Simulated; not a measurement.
# CaTl (Pm-3m): electron–phonon couplings under several functionals

Aim: see how the functional changes the couplings of CaTl (Pm-3m) at the wavevectors of a 2×2×2 supercell.

Calculated with an electronic-structure code; DFT PBEsol, scalar-relativistic, plane waves, PAW, in the first sound run; inputs show where later runs differ.

## 1. Set-up

Symmetry: Pm-3m, No. 221, cubic system. The conventional cell has a = 3.847 Å, b = 3.847 Å, c = 3.847 Å, α = 90.00°, β = 90.00°, γ = 90.00°. Nearest to Ca lie 8 Tl at 3.33 Å. Tl has 8 Ca at 3.33 Å nearest. Farther neighbours are not listed.

## 2. Relaxing cell and atoms

The structure is brought to rest under this functional.

Input file input.yaml:

```yaml
crystal:
  lattice:
    - [3.847, 0.0, 0.0]
    - [0.0, 3.847, 0.0]
    - [0.0, 0.0, 3.847]
  atoms:
    - { symbol: Ca, position: [0.0, 0.0, 0.0] }
    - { symbol: Tl, position: [0.5, 0.5, 0.5] }
kpoints:
  mp_grid: { grid: [8, 8, 8] }
hamiltonian:
  xc: pbesol
scf:
  occupations: { method: gaussian, width: 0.1 }
output:
  forces: true
  stress: true
  eigenvalues: true
relax:
  adjacent_minimum: "off"
  f_tol: 0.005
  max_steps: 80
  cell: { stress_tol: 0.05 }
```

Command:

```bash
$ dft run input.yaml --threads 4 --pin off --max-ram 20480MiB --backend cpu --events-out ev --progress --plain --runs-dir out
```

Numbers of over 12 decimals in the logs are rounded to 6 here.

The program printed:

```text
[the first part of the log is left out]
  E_xc         = -364.618511
  E_vxc        = -312.776299  (∫ρ·V_xc dr)
  E_paw        = -10855.179217  (= ΣΔE_a)
  E_vpaw       = -340.038675  (= ΣTr[D̂ρ^β])
  E_aug_tail   = 0.000028  (compensation charges beyond the density's cutoff)
  E_ewald      = -1829.658094
  E_core_change = 0.157059  (= ΣΔE_core)
  E_smearing   = -0.011063  (= −TS)
  E_closure    = 0.000000  (closes the sum)
  Σ components = -13090.406062   (vs F -13090.406062, Δ=0.00e0)
--- Forces (eV/Å), atoms counted from 1 ---
  atom   1  Ca     0.00000000     0.00000000     0.00000000
  atom   2  Tl     0.00000000     0.00000000     0.00000000
  max |Σ_I F_I| component: 6.00e-29 eV/Å
--- Stress (GPa, compression-positive) ---
        0.004819      -0.000000       0.000000
        0.000000       0.004819       0.000000
        0.000000       0.000000       0.004819
  P = ⅓ Tr σ = 0.0048 GPa (0.048 kbar)
--- Band table (eV; the first three rows and the last of 35) ---
  k-point 0: bands = ["-31.8227", "-12.8870", "-12.8870", "-12.8870", "-2.1704", "-2.1704", "-1.9591", "-1.9591", "-1.9591", "0.9044", "10.7134", "10.7134", "12.4715", "12.4715", "12.4715", "13.5273"]
  k-point 1: bands = ["-31.8217", "-12.9041", "-12.8859", "-12.8859", "-2.1665", "-2.1374", "-1.9682", "-1.9682", "-1.9572", "1.0701", "9.9896", "10.7437", "12.0857", "12.0857", "12.1749", "13.5192"]
  k-point 2: bands = ["-31.8192", "-12.9452", "-12.8832", "-12.8832", "-2.1569", "-2.0590", "-1.9901", "-1.9901", "-1.9525", "1.5474", "8.2832", "10.8211", "11.5716", "11.5716", "12.6257", "13.4997"]
  k-point 34: bands = ["-31.8023", "-12.9718", "-12.9718", "-12.9718", "-2.1053", "-2.1053", "-2.1053", "-1.7837", "-1.7837", "5.1486", "7.9711", "7.9711", "7.9711", "13.3154", "13.3154", "13.3154"]
--- Relaxed structure (3 steps of the walk, 3 accepted, 1 SCFs on fresh bases) ---
  F+E_penalty+E_count = -13090.40606152 eV   max|allowed force component| = 2.998e-29 eV/Å   (the final SCF, on the basis selected at the relaxed cell)
  cell:  # Å, volume = 55.9115 Å³
    - [3.823845, 0, 0]
    - [0, 3.823845, 0]
    - [0, 0, 3.823845]
  atoms:
    - { symbol: Ca, position: [0, 0, 0] }
    - { symbol: Tl, position: [0.5, 0.5, 0.5] }
```

Wall time 4 s (4 threads of Arm Neoverse N1, shared host); peak memory 0.34 GiB; 14 s of CPU time.

The steps of the relaxation:

| step | energy less that of the first step (eV) | largest force component (eV/Å) | pressure (GPa) | volume (Å³) |
| --- | --- | --- | --- | --- |
| 1 | 0.0000 | 0.0000 | -0.61 | 56.93 |
| 2 | -0.0020 | 0.0000 | -0.12 | 56.10 |
| 3 | -0.0021 | 0.0000 | 0.01 | 55.91 |
| 4 | -0.0020 | 0.0000 | 0.00 | 55.91 |

The log counts 1 steps on a newly chosen plane-wave basis, not all of them marked here; energy and pressure can jump at such steps.

| conventional cell, symmetrised | before | after | change |
| --- | --- | --- | --- |
| a (Å) | 3.847 | 3.824 | -0.6 % |
| b (Å) | 3.847 | 3.824 | -0.6 % |
| c (Å) | 3.847 | 3.824 | -0.6 % |
| volume (Å³/atom) | 28.47 | 27.96 | -1.8 % |

The relaxed structure:

```
Ca Tl
1.0
     3.82385    0.00000    0.00000
     0.00000    3.82385    0.00000
     0.00000    0.00000    3.82385
Ca Tl
1 1
Cartesian
  0.0000 0.0000 0.0000
  1.9119 1.9119 1.9119
```

Numbers from this step:

```
pressure          : 0.004819 GPa
volume per atom   : 27.96 Å³/atom
metallic on mesh  : yes
gap on the k-mesh : 0 eV
```

The largest force is now zero by symmetry and the largest stress component 0.0048 GPa, small enough for phonons.

## 3. Couplings at the supercell's wavevectors: Gaussian smearing of 0.3 eV

Displaced supercells give the couplings at their own wavevectors under any functional, without linear response.

Input file input.yaml:

```yaml
crystal:
  lattice:
    - [3.8238453755, 0.0, 0.0]
    - [0.0, 3.8238453755, 0.0]
    - [0.0, 0.0, 3.8238453755]
  atoms:
    - { symbol: Ca, position: [0.0, 0.0, 0.0] }
    - { symbol: Tl, position: [0.5, 0.5, 0.5] }
kpoints:
  mp_grid: { grid: [8, 8, 8] }
hamiltonian:
  xc: pbesol
scf:
  occupations: { method: gaussian, width: 0.3 }
output:
  eigenvalues: true
phonons:
  method: fd
  supercell: [2, 2, 2]
  temperatures: { t_max: 1000, t_step: 50 }
  qpath:
    path:
      - [[0.0, 0.0, 0.0], [0.0, 0.5, 0.0], [0.5, 0.5, 0.0], [0.0, 0.0, 0.0], [0.5, 0.5, 0.5], [0.0, 0.5, 0.0]]
      - [[0.5, 0.5, 0.5], [0.5, 0.5, 0.0]]
    npoints: 10
  commensurate_couplings: { mesh: [16, 16, 16] }
```

The program printed:

```text
[...]
Crystal: 16 atoms, lattice volume = 447.292 Å³
Basis set: ecut = 420 eV, 8733 PW (Γ), exchange–correlation on 108×108×108 points (8 copies of the dense FFT grid, shifted against one another)
Bands: 128, of which v1, the nominal top of the filled ones, is band 92 counted from 1 (91 counted from 0)
Symmetry: 384 space group operations
k-points: 10 of 64
[...]
SCF iter   1: F=—  HF=-104723.499767 eV  |F-HF|=—  |Δ(HF+E_count)|=         —  Δρ=3.90e-8  dr2=1.12e-11  ethr=1.00e-12  ⟨swp⟩=3.0  Hψ=3215  notcnv=0
[...]
SCF iter   2: F=-104723.499767 eV  HF=-104723.499767 eV  |F-HF|=2.91e-11  |Δ(HF+E_count)|=  1.46e-11  Δρ=2.47e-8  dr2=4.78e-12  ethr=1.00e-12  ⟨swp⟩=4.0  Hψ=2504  notcnv=0
SCF 1 converged in 2 iterations: F = -104723.499767 eV  dr2 = 4.78e-12
[...]
Crystal: 2 atoms, lattice volume = 55.911 Å³
Basis set: ecut = 420 eV, 1045 PW (Γ), exchange–correlation on 54×54×54 points (8 copies of the dense FFT grid, shifted against one another)
Bands: 16, of which v1, the nominal top of the filled ones, is band 12 counted from 1 (11 counted from 0)
Symmetry: 48 space group operations
k-points: 35 of 512
[...]
SCF iter   1: F=—  HF=-13090.439104 eV  |F-HF|=—  |Δ(HF+E_count)|=         —  Δρ=2.98e-3  dr2=5.87e-3  ethr=1.77e-3  ⟨swp⟩=6.0  Hψ=3037  notcnv=0
[...]
SCF iter   8: F=-13090.437471 eV  HF=-13090.437471 eV  |F-HF|=3.09e-11  |Δ(HF+E_count)|=  1.82e-11  Δρ=1.71e-7  dr2=3.73e-11  ethr=1.00e-12  ⟨swp⟩=2.3  Hψ=1115  notcnv=0
SCF 2 converged in 8 iterations: F = -13090.437471 eV  dr2 = 3.73e-11
[...]
NSCF: frozen V_eff on 165 k-points
phonons: the bands overlap, so this run is a metal and interpolates without the dipole-dipole term. If the crystal is really an insulator or semiconductor, its LO-TO splitting is missing
Symmetry: 6 space group operations
k-points: 13 of 64 (time reversal used)
iter 1 solved again at ethr=1.09e-8 eV; its pass at ethr=3.10e-3 eV (dr2=2.01e-5 eV) is discarded
[...]
SCF iter   7: F=-104723.499757 eV  HF=-104723.499757 eV  |F-HF|=1.46e-11  |Δ(HF+E_count)|=  2.91e-11  Δρ=3.13e-8  dr2=4.82e-12  ethr=1.00e-12  ⟨swp⟩=5.2  Hψ=5677  notcnv=0
SCF 3 converged in 7 iterations: F = -104723.499757 eV  dr2 = 4.82e-12
[...]
SCF iter   8: F=-104723.499760 eV  HF=-104723.499760 eV  |F-HF|=0.00e0  |Δ(HF+E_count)|=  4.37e-11  Δρ=1.10e-8  dr2=5.32e-13  ethr=1.00e-12  ⟨swp⟩=5.0  Hψ=5533  notcnv=0
SCF 4 converged in 8 iterations: F = -104723.499760 eV  dr2 = 5.32e-13
[...]
SCF converged after 2 iterations
Free energy (F): -104723.499767 eV
[...]
Internal energy: -104723.031901 eV  (E = F + TS)
E sigma→0 (E₀):  -104723.265834 eV
Entropy (-TS):   -0.467866 eV (-29.242 meV/atom)
Fermi energy:    9.329915 eV
[...]
--- Band table (eV; the first three rows and the last of 10) ---
  k-point 0: bands = [... 88 lower, 8.0190, 8.0190, 8.0190, 8.0190, 10.3301, 10.3301, 10.3301, 10.7146, ... 32 higher]
  k-point 1: bands = [... 88 lower, 8.0170, 8.4873, 8.4873, 8.7767, 9.9899, 10.5792, 10.6496, 10.6496, ... 32 higher]
  k-point 2: bands = [... 88 lower, 8.2830, 8.2830, 9.5700, 9.5700, 9.5700, 9.5700, 10.4835, 10.4835, ... 32 higher]
  k-point 9: bands = [... 88 lower, 9.1822, 9.1822, 9.1822, 9.1822, 9.1822, 9.1822, 9.1822, 9.1822, ... 32 higher]
--- Phonons: 2 displaced members + reference (amplitude 0.0025 Å, Σ member SCF iterations 15) ---
  symmetry images taken by strict's conditions (phonons.symmetry_images: auto; settled by the electron–phonon couplings asked for (phonons.commensurate_couplings))
  ASR residual: 1.085e-4 → 0.000e0 eV/Å²; symmetrization residual: 6.646e-6 eV/Å²
  largest component of a force at the reference: 2.7e-28 eV/Å
  ASR residual per site (eV/Å²): 1.08e-4 2.18e-5
  Γ frequencies (cm⁻¹): 0.00 0.00 0.00 135.03 135.03 135.03
  density of states and harmonic sums: on the 16×16×16 q-mesh, interpolated from the force constants of a 2×2×2 supercell (no non-analytic term)
  largest difference from the sums on the solved wave vectors: F 1.02e-1 eV, S 1.34e-4 and C_V 3.23e-5 eV/K
  zero-point energy: 0.035283 eV/cell   skipped modes (ω ≤ 0): 3   left out of the sums: 1.22e-4 of the cell's modes: C_V's classical limit lies that fraction below 3 k_B per atom; for a crystal, a wire or a layer, F and S can be off by more, and a phonons.interpolated_qmesh denser along its periods is the remedy for the sampling
--- Electron–phonon couplings at the supercell's wavevectors ---
  state of the undisplaced supercell: not shown to be the lowest
  width 0.196 eV: 0.8009 states/eV per spin and cell of the deck; 1.0 effective pairs of levels carry the sum of the wavevector with the fewest (too few for a mean over the Fermi surface: type a denser kpoints.mp_grid, or phonons.commensurate_couplings.mesh where the run serves it)
[...]
the sum of the mean-square elements of a wavevector's modes changes by up to 21 % from one width to the next
  largest symmetry spillage (the part of a state that a symmetry operation carries out of the states read, times the state's relative weight): 8.5e-15; largest part of a state at the Fermi level at other wavevectors: 5.7e-15; largest part that the displaced supercells' bands leave out of one (if empty, times its weight): 5.9e-7; largest element of a rigid motion over the largest of one site's: 1.7e-15
--- Electron–phonon couplings at the supercell's wavevectors, on the mesh [16, 16, 16] ---
  state of the deck's cell: not shown to be the lowest (behind its own solve no lower one is searched for)
  the Fermi level of this mesh's own levels, counted from the SCF's: 0.0405 eV
[...]
```

It took 68 s on 4 threads; peak memory 1.8 GiB.

This step gave:

```
zero point energy                                                              : 0.03528 eV/cell
share of imaginary modes in the plain interpolation between solved wavevectors : 0
highest frequency, solved or plainly interpolated                              : 174.9 cm⁻¹
Debye temperature (second moment)                                              : 204 K
```

At the supercell's wavevectors; few wavevectors, no converged lambda. Couplings at the supercell's wavevectors:

| channel | q1 | q2 | q3 | star | mode | omega (meV) | lambda, width 0.196 eV | lambda, width 0.393 eV | <D²> (eV/Å)², width 0.196 eV | <D²> (eV/Å)², width 0.393 eV |
| --- | --- | --- | --- | --- | --- | --- | --- | --- | --- | --- |
| 1 | 0 | 0 | 0 | 1 | 4 | 16.74 | 0.03956 | 0.02651 | 0.04407 | 0.05337 |
| 1 | 0 | 0 | 0 | 1 | 5 | 16.74 | 0.03956 | 0.02651 | 0.04407 | 0.05337 |
| 1 | 0 | 0 | 0 | 1 | 6 | 16.74 | 0.03956 | 0.02651 | 0.04407 | 0.05337 |
| 1 | 0 | 0 | 0.5 | 3 | 1 | 6.358 | 1.117 | 0.5979 | 1.364 | 1.152 |
| 1 | 0 | 0 | 0.5 | 3 | 2 | 6.896 | 0.1114 | 0.07888 | 0.16 | 0.1789 |
| 1 | 0 | 0 | 0.5 | 3 | 3 | 6.896 | 0.1114 | 0.07888 | 0.16 | 0.1789 |
| 1 | 0 | 0 | 0.5 | 3 | 4 | 15.85 | 0.004962 | 0.004197 | 0.007378 | 0.009854 |
| 1 | 0 | 0 | 0.5 | 3 | 5 | 15.85 | 0.004962 | 0.004197 | 0.007378 | 0.009854 |
| 1 | 0 | 0 | 0.5 | 3 | 6 | 20.49 | 0.2393 | 0.1703 | 0.5947 | 0.6683 |
| 1 | 0 | 0.5 | 0.5 | 3 | 1 | 3.143 | 1.315 | 1.088 | 0.359 | 0.4055 |
| 1 | 0 | 0.5 | 0.5 | 3 | 2 | 3.143 | 1.315 | 1.088 | 0.359 | 0.4055 |
| 1 | 0 | 0.5 | 0.5 | 3 | 3 | 6.839 | 0.1786 | 0.1289 | 0.2956 | 0.2911 |
| 1 | 0 | 0.5 | 0.5 | 3 | 4 | 13.59 | 0.05272 | 0.03468 | 0.06754 | 0.06068 |
| 1 | 0 | 0.5 | 0.5 | 3 | 5 | 21.69 | 0.1046 | 0.06408 | 0.3612 | 0.3021 |
| 1 | 0 | 0.5 | 0.5 | 3 | 6 | 21.69 | 0.1046 | 0.06408 | 0.3612 | 0.3021 |
| 1 | 0.5 | 0.5 | 0.5 | 1 | 1 | 5.66 | 1.446 | 1.023 | 1.131 | 1.127 |
| 1 | 0.5 | 0.5 | 0.5 | 1 | 2 | 5.66 | 1.446 | 1.023 | 1.131 | 1.127 |
| 1 | 0.5 | 0.5 | 0.5 | 1 | 3 | 5.66 | 1.446 | 1.023 | 1.131 | 1.127 |
| 1 | 0.5 | 0.5 | 0.5 | 1 | 4 | 19.87 | 0.08457 | 0.05037 | 0.16 | 0.1342 |
| 1 | 0.5 | 0.5 | 0.5 | 1 | 5 | 19.87 | 0.08457 | 0.05037 | 0.16 | 0.1342 |
| 1 | 0.5 | 0.5 | 0.5 | 1 | 6 | 19.87 | 0.08457 | 0.05037 | 0.16 | 0.1342 |

At the supercell's wavevectors; few wavevectors, no converged lambda. The same on a denser k mesh:

| channel | q1 | q2 | q3 | star | mode | omega (meV) | lambda, width 0.196 eV | lambda, width 0.393 eV | <D²> (eV/Å)², width 0.196 eV | <D²> (eV/Å)², width 0.393 eV |
| --- | --- | --- | --- | --- | --- | --- | --- | --- | --- | --- |
| 1 | 0 | 0 | 0 | 1 | 4 | 16.74 | 0.01917 | 0.01767 | 0.02649 | 0.04425 |
| 1 | 0 | 0 | 0 | 1 | 5 | 16.74 | 0.01917 | 0.01767 | 0.02649 | 0.04425 |
| 1 | 0 | 0 | 0 | 1 | 6 | 16.74 | 0.01917 | 0.01767 | 0.02649 | 0.04425 |
| 1 | 0 | 0 | 0.5 | 3 | 1 | 6.358 | 0.603 | 0.3222 | 1.725 | 0.9801 |
| 1 | 0 | 0 | 0.5 | 3 | 2 | 6.896 | 0.02307 | 0.04459 | 0.07765 | 0.1596 |
| 1 | 0 | 0 | 0.5 | 3 | 3 | 6.896 | 0.02307 | 0.04459 | 0.07765 | 0.1596 |
| 1 | 0 | 0 | 0.5 | 3 | 4 | 15.85 | 0.001343 | 0.003911 | 0.00468 | 0.01449 |
| 1 | 0 | 0 | 0.5 | 3 | 5 | 15.85 | 0.001343 | 0.003911 | 0.00468 | 0.01449 |
| 1 | 0 | 0 | 0.5 | 3 | 6 | 20.49 | 0.09418 | 0.1247 | 0.5485 | 0.7725 |
| 1 | 0 | 0.5 | 0.5 | 3 | 1 | 3.143 | 0.4713 | 0.6877 | 0.3125 | 0.409 |
| 1 | 0 | 0.5 | 0.5 | 3 | 2 | 3.143 | 0.4713 | 0.6877 | 0.3125 | 0.409 |
| 1 | 0 | 0.5 | 0.5 | 3 | 3 | 6.839 | 0.03768 | 0.05733 | 0.1514 | 0.2066 |
| 1 | 0 | 0.5 | 0.5 | 3 | 4 | 13.59 | 0.00936 | 0.01172 | 0.02912 | 0.0327 |
| 1 | 0 | 0.5 | 0.5 | 3 | 5 | 21.69 | 0.03244 | 0.03489 | 0.2719 | 0.2623 |
| 1 | 0 | 0.5 | 0.5 | 3 | 6 | 21.69 | 0.03244 | 0.03489 | 0.2719 | 0.2623 |
| 1 | 0.5 | 0.5 | 0.5 | 1 | 1 | 5.66 | 0.8473 | 0.6282 | 1.028 | 0.9555 |
| 1 | 0.5 | 0.5 | 0.5 | 1 | 2 | 5.66 | 0.8473 | 0.6282 | 1.028 | 0.9555 |
| 1 | 0.5 | 0.5 | 0.5 | 1 | 3 | 5.66 | 0.8473 | 0.6282 | 1.028 | 0.9555 |
| 1 | 0.5 | 0.5 | 0.5 | 1 | 4 | 19.87 | 0.04247 | 0.03314 | 0.1245 | 0.1219 |
| 1 | 0.5 | 0.5 | 0.5 | 1 | 5 | 19.87 | 0.04247 | 0.03314 | 0.1245 | 0.1219 |
| 1 | 0.5 | 0.5 | 0.5 | 1 | 6 | 19.87 | 0.04247 | 0.03314 | 0.1245 | 0.1219 |

Among the solved wavevectors the lowest mode, translations apart, is 25.3 cm⁻¹, so these are real on this k mesh.

[end of part 1 of 2]

[Logs are printed without paths, hosts, clocks, repeated set-up lines and the standing remarks that a program may print on its own settings, such as how far it seeks lower states.]

[Hosts, paths, dates, database ids (printed as entryN), source tags and the programs' standing remarks are cut or masked in the printed files.]
